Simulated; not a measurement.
Computed results, one entry a study. Some values are withheld and marked by numbers in brackets.

```xyz
8
Lattice="5.169 0.000 0.000 -2.584 4.476 0.000 0.000 0.000 4.222" Properties=species:S:1:pos:R:3 pbc="T T T" subject="Fe3Ge: which magnetic order is lowest" method="PBE; plane-wave spin-polarised DFT, collinear, PAW, self-consistent single point; PAW set soft_1 (and 2 further levels or steps)" program="unnamed code" settings_of_one_run="cutoff 420 eV, 8×8×8 k-mesh, Fermi-Dirac occupations, smearing width 0.05 eV, search for lower states off, start orbitals atoms, PAW set soft 1" cost="7 runs, 35 min in all on 8 threads of Arm Neoverse V2, shared host (the runs of this entry)" notes="Functional: PBE. The cell is a database entry; whether it is the phase that this substance takes at low temperature was not checked, so the results belong to this structure alone. The program’s own search for lower states was off in the run that this rests on." lowest_state_found="ferromagnetic (initial ferri ++−++−)" largest_site_moment_in_that_state="[1]" net_moment_a_cell_in_that_state="12.9 μB" next_state="antiferromagnetic, 139 meV a magnetic atom higher"
Fe    2.584    3.035    1.056
Fe   -1.336    3.756    3.167
Fe    1.248    0.721    1.056
Fe    0.000    1.441    3.167
Fe    3.921    0.721    1.056
Fe    1.336    3.756    3.167
Ge    0.000    2.984    1.056
Ge    2.585    1.492    3.167
```

Fill in the bracketed values.

[1] largest site moment in that state (Fe3Ge): 2.21 μB. Of the runs that finished, the ferromagnetic state from the start «ferri ++−++−» lies lowest, with moments up to 2.21 μB, 139 meV a magnetic atom below the next, an antiferromagnetic state.

[Logs and program files are shortened in this print: banners, set-up blocks, solver, clock and traceback lines can be left out without a mark of their own.]

[Logs are printed without paths, hosts, clocks, repeated set-up lines and the standing remarks that a program may print on its own settings, such as how far it seeks lower states.]

[Hosts, paths, dates, database ids (printed as entryN), source tags and the programs' standing remarks are cut or masked in the printed files.]

[Where a cell is said to come from a database of computed structures, the database is the Materials Project.]
